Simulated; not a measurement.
# Calculated records

```
In (I4/mmm, 1 atom in the cell): phonons and vibrational spectra
1.0
    -1.59454    1.59454    2.51088
     1.59454   -1.59454    2.51088
     1.59454    1.59454   -2.51088
In
1
Direct
  0.00000 0.00000 0.00000
# method: DFT PBEsol, scalar-relativistic, plane waves, PAW
# program: unnamed code
# settings of one run: cutoff 420 eV, 16×16×16 k-mesh, 4×4×4 q-mesh, Methfessel-Paxton occupations, smearing width 0.15 eV
# cost: 1 run, 8.8 min in all on 4 threads of Arm Neoverse N1, shared host (the runs of this entry)
# notes: The program’s warnings: eigensolver not converged and vibrations at or below zero. With no gap, or one that is small against the smearing, the frequencies hang on the k mesh and the smearing, most of all near Kohn anomalies. A phonon run warned that its eigensolver left some bands unconverged in a pass. These are harmonic frequencies at zero temperature: anharmonic shifts, linewidths and thermal expansion are left out.
# space group (within 0.01 Å): I4/mmm
# volume per atom: 25.5 Å³
# electronic character: no gap on this mesh
# lowest mode on the q mesh (acoustic modes at Γ apart): 19.9 cm⁻¹
# highest frequency on the path or at a solved wavevector: 121 cm⁻¹
# imaginary modes on the 4×4×4 q mesh: none
```

[Logs are printed without paths, hosts, clocks, repeated set-up lines and the standing remarks that a program may print on its own settings, such as how far it seeks lower states.]

[Hosts, paths, dates, database ids (printed as entryN), source tags and the programs' standing remarks are cut or masked in the printed files.]
